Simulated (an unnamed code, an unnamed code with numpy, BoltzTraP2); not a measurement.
# RbO: band edges, effective masses and transport, part 3 of 3

Aim: where do the bands of RbO have their extrema, how heavy are electrons and holes, and what Seebeck coefficient follows?

unnamed code; DFT LDA, scalar-relativistic, plane waves, PAW.

So far, gap on the ground-state mesh (eV): step 2 (a first look on a coarse mesh) 1.57; step 3 (relaxing cell and atoms, k-mesh 8×8×8, smearing width 0.02 eV) 1.76; step 9 (k-mesh 8×8×8, smearing width 0.01 eV, other band count) 1.76. Also hole density-of-states mass at 300 K (m_e): step 10 (Boltzmann transport at constant relaxation time) 2.22.

The database entry behind the starting cell has ideal inner coordinates that were not refined, so it need not match the best structure at ambient conditions.

## (11) The same bands in BoltzTraP2

BoltzTraP2 reads the same dense bands, as an independent check.

This step: DFT LDA, scalar-relativistic, plane waves, PAW; rigid bands, constant relaxation time (BoltzTraP2 26.3.1).

Launch:

```
> btp2 -vv -n 2 interpolate -m 5 -e -0.1 -E 0.1 boltztrap.boltztrap
> btp2 -vv -n 2 integrate interpolation.bt2 300:801:250
```

Elapsed: 3.3 s, on 2 threads of Arm Neoverse V2, shared host; peak memory 0.48 GiB.

Resolved: 1.6 or more steps of the interpolation mesh to the thermal or Fermi wavevector, and some 400 points in the thermal shell; interpolated between the rows of .condtens and .halltens to the stated doping. Transport, by row:

```
T (K)  doping (cm^-3, + holes)  mu - E_VBM (eV)  S x (uV/K)  S y (uV/K)  S z (uV/K)  sigma/tau x (1/(Ω m s))  sigma/tau y (1/(Ω m s))  sigma/tau z (1/(Ω m s))  kappa_e/tau x (W/(m K s))  kappa_e/tau y (W/(m K s))  kappa_e/tau z (W/(m K s))  R_H xyz, B along z (cm³/C)  resolved by the mesh
  300                 -1.00e21            2.076         -29       -27.7         -28                  4.38e19                  1.63e19                  4.05e19                    3.10e14                    1.17e14                    2.91e14                    -0.00561                    no
  300                 -3.00e20            1.904       -72.8       -56.6       -72.4                  1.45e19                  6.41e18                  1.38e19                    9.63e13                    4.24e13                    9.14e13                     -0.0199                    no
  300                 -1.00e20            1.826      -134.1      -119.5      -130.6                  4.99e18                  2.60e18                  4.82e18                    3.09e13                    1.45e13                    3.03e13                     -0.0617                    no
  300                 -3.00e19            1.774      -218.9      -209.2      -214.6                  1.49e18                  8.16e17                  1.48e18                    9.04e12                    4.29e12                    8.73e12                      -0.212                    no
  300                 -1.00e19            1.739      -306.4      -299.1      -303.5                  4.99e17                  2.74e17                  4.96e17                    2.97e12                    1.41e12                    2.83e12                      -0.643                    no
  300                 -1.00e18            1.676      -501.4      -495.1      -499.2                  5.00e16                  2.74e16                  4.96e16                    2.94e11                    1.41e11                    2.80e11                       -6.48                    no
  300                  1.00e18           0.1141       594.2         596       590.3                  8.60e15                  1.70e16                  1.27e16                    4.75e10                    9.44e10                    6.81e10                        6.22                   yes
  300                  1.00e19           0.0536       396.8       398.5       392.9                  8.59e16                  1.70e17                  1.27e17                    4.77e11                    9.51e11                    6.83e11                       0.622                   yes
  300                  3.00e19            0.023       304.1       305.7       300.5                  2.57e17                  5.09e17                  3.78e17                    1.44e12                    2.88e12                    2.06e12                       0.207                   yes
  300                  1.00e20          -0.0154       207.2       208.5       203.8                  8.49e17                  1.68e18                  1.24e18                    4.90e12                    9.86e12                    6.92e12                       0.062                   yes
  300                  3.00e20          -0.0633       129.5       131.1       125.3                  2.48e18                  4.94e18                  3.58e18                    1.52e13                    3.07e13                    2.10e13                      0.0207                   yes
  300                  1.00e21          -0.1499        66.9        69.5        60.5                  7.54e18                  1.54e19                  1.03e19                    5.06e13                    1.04e14                    6.71e13                     0.00614                   yes
  550                 -1.00e21            2.071       -54.1       -52.6       -52.3                  4.31e19                  1.62e19                  4.00e19                    5.25e14                    2.04e14                    4.82e14                    -0.00567                   yes
  550                 -3.00e20            1.892      -120.1      -103.5      -118.5                  1.42e19                  6.06e18                  1.34e19                    1.55e14                    6.65e13                    1.46e14                     -0.0198                    no
  550                 -1.00e20              1.8      -198.2      -178.9      -195.5                  4.86e18                  2.31e18                  4.66e18                    5.03e13                    2.19e13                    4.81e13                      -0.061                   yes
  550                 -3.00e19            1.728      -294.5      -276.1      -291.2                  1.47e18                  7.26e17                  1.42e18                    1.49e13                    6.49e12                    1.43e13                      -0.206                   yes
  550                 -1.00e19            1.671      -386.8      -368.8      -383.4                  4.90e17                  2.45e17                  4.75e17                    4.94e12                    2.15e12                    4.74e12                      -0.621                   yes
  550                 -1.00e18             1.56      -584.1      -566.4      -580.7                  4.91e16                  2.46e16                  4.76e16                    4.93e11                    2.14e11                    4.72e11                       -6.23                   yes
  550                  1.00e18           0.2551       676.6       679.5       667.7                  8.00e15                  1.60e16                  1.14e16                    8.00e10                    1.64e11                    1.00e11                        6.21                   yes
  550                  1.00e19           0.1453       478.6       481.5       469.6                  7.99e16                  1.60e17                  1.13e17                    8.04e11                    1.65e12                    1.00e12                       0.621                   yes
  550                  3.00e19           0.0918       384.8       387.7       375.8                  2.39e17                  4.80e17                  3.39e17                    2.42e12                    4.95e12                    3.00e12                       0.207                   yes
  550                  1.00e20           0.0297       284.1         287       274.6                  7.90e17                  1.59e18                  1.11e18                    8.10e12                    1.66e13                    9.98e12                       0.062                   yes
  550                  3.00e20          -0.0359       197.4       200.4       186.8                  2.31e18                  4.68e18                  3.21e18                    2.46e13                    5.04e13                    2.97e13                      0.0206                   yes
  550                  1.00e21          -0.1338       117.3       120.5       102.9                  7.09e18                  1.46e19                  9.35e18                    8.25e13                    1.68e14                    9.27e13                      0.0061                   yes
  800                 -1.00e21            2.063       -77.3         -75       -73.6                  4.21e19                  1.59e19                  3.88e19                    7.02e14                    2.75e14                    6.23e14                    -0.00571                   yes
  800                 -3.00e20            1.872      -155.1      -140.8      -152.5                  1.38e19                  5.73e18                  1.30e19                    2.05e14                    8.67e13                    1.88e14                     -0.0197                   yes
  800                 -1.00e20            1.763      -240.2      -222.3      -237.3                  4.72e18                  2.10e18                  4.49e18                    6.68e13                    2.87e13                    6.23e13                     -0.0604                   yes
  800                 -3.00e19            1.667      -340.1      -321.4      -336.9                  1.43e18                  6.52e17                  1.36e18                    1.99e13                    8.53e12                    1.86e13                      -0.203                   yes
  800                 -1.00e19            1.588      -433.6      -414.8      -430.4                  4.77e17                  2.20e17                  4.56e17                    6.61e12                    2.84e12                    6.19e12                      -0.611                   yes
  800                 -1.00e18            1.427      -631.4      -612.6      -628.2                  4.77e16                  2.21e16                  4.57e16                    6.59e11                    2.83e11                    6.18e11                       -6.12                   yes
  800                  1.00e18           0.4163       733.9       735.2       714.4                  7.21e15                  1.46e16                  9.65e15                    1.08e11                    2.08e11                    1.06e11                        6.23                   yes
  800                  1.00e19           0.2571       535.7         537       516.2                  7.20e16                  1.46e17                  9.63e16                    1.08e12                    2.08e12                    1.05e12                       0.623                   yes
  800                  3.00e19           0.1803       441.6       442.8       421.9                  2.16e17                  4.37e17                  2.88e17                    3.25e12                    6.24e12                    3.16e12                       0.207                   yes
  800                  1.00e20           0.0938       339.8       340.9       319.6                  7.12e17                  1.45e18                  9.47e17                    1.08e13                    2.08e13                    1.04e13                      0.0622                   yes
  800                  3.00e20           0.0085       250.5       251.3       228.7                  2.09e18                  4.25e18                  2.73e18                    3.25e13                    6.18e13                    3.06e13                      0.0206                   yes
  800                  1.00e21          -0.1039         164         163       136.7                  6.43e18                  1.32e19                  7.97e18                    1.06e14                    1.97e14                    9.24e13                     0.00609                   yes
```

Where its mesh resolves the carriers it lies within 1 µV/K of the own sums, in the mean over directions.

## (12) Transport again, with the gap or the interpolation changed

Another number of star functions tests whether the interpolation has settled.

This step: DFT LDA, scalar-relativistic, plane waves, PAW (unnamed code with numpy post-processing).

Mean of the diagonal. Seebeck coefficient against n-type doping:

```
n-type doping (cm^-3)  300 K (μV/K)  600 K (μV/K)  900 K (μV/K)
               1.0e17          -697          -786          -836
               1.0e18          -498          -588          -638
               3.0e18          -404          -493          -544
               1.0e19          -303          -390          -441
               3.0e19          -214          -298          -347
               1.0e20          -127          -200          -247
               3.0e20           -68          -122          -161
               1.0e21         -29.3         -57.8         -83.6
```

Mean of the diagonal. Seebeck coefficient against p-type doping:

```
p-type doping (cm^-3)  300 K (μV/K)  600 K (μV/K)  900 K (μV/K)
               1.0e17           792           885           932
               1.0e18           594           687           745
               3.0e18           499           592           651
               1.0e19           396           488           547
               3.0e19           304           395           453
               1.0e20           206           293           351
               3.0e20           128           206           260
               1.0e21          65.7           122           169
```

Settings: bands on 12×12×12 points, 684 star functions (2 a point), sums on 48×55×60; no shift of the gap.

For p-type 1e18 cm⁻³ at 900 K the Seebeck coefficient goes from 745 to 745 µV/K.

## (13) Results

```
gap                                                      : 1.761 eV, indirect
valence-band maximum                                     : Γ
conduction-band minimum                                  : Γ–Y0 at 0.28
electron masses (mₑ)                                     : 0.549, 0.555, 0.886
electron valleys                                         : 2
hole masses (mₑ)                                         : 1.57, 1.97, 3.03
Seebeck coefficient at 300 K, n-type 1e19 cm⁻³ (x, y, z) : -306, -296, -305 µV/K
Seebeck coefficient at 300 K, p-type 1e19 cm⁻³ (x, y, z) : 397, 399, 393 µV/K
```

RbO has an indirect gap of 1.76 eV at this level, from Γ to Γ–Y0 at 0.28, with conductivity masses of 0.63 mₑ (from the curvature) for electrons and 2.0 mₑ for holes. The conduction valley is anisotropic: its heaviest mass is 1.6 times its lightest. At 1e20 cm⁻³ and 300 K the power factor over τ is larger for electrons, by a factor of 1.3; equal relaxation times are assumed, which favours heavy bands. BoltzTraP2 and the finer own interpolation differ by 0 µV/K in the median over 6 shared points, 0 at most. Between 1e17 and 1e18 cm⁻³ the Seebeck coefficient of holes falls by 198 µV/K, the (k/e) ln 10 = 198 µV/K a decade of a non-degenerate gas. Semilocal functionals usually give gaps that are too small, and light masses that are too light along with them. Spin–orbit coupling is left out, which can shift and split bands of the heavier elements. Heavy hole masses rest on level differences of a few meV, which the changing plane-wave count disturbs at this cutoff; they can be off by a quarter.

[Launcher and loader lines and one remark on files are left out of these logs.]

[Logs are printed without paths, hosts, clocks, repeated set-up lines and the standing remarks that a program may print on its own settings, such as how far it seeks lower states.]

[Hosts, paths, dates, database ids (printed as entryN), source tags and the programs' standing remarks are cut or masked in the printed files.]
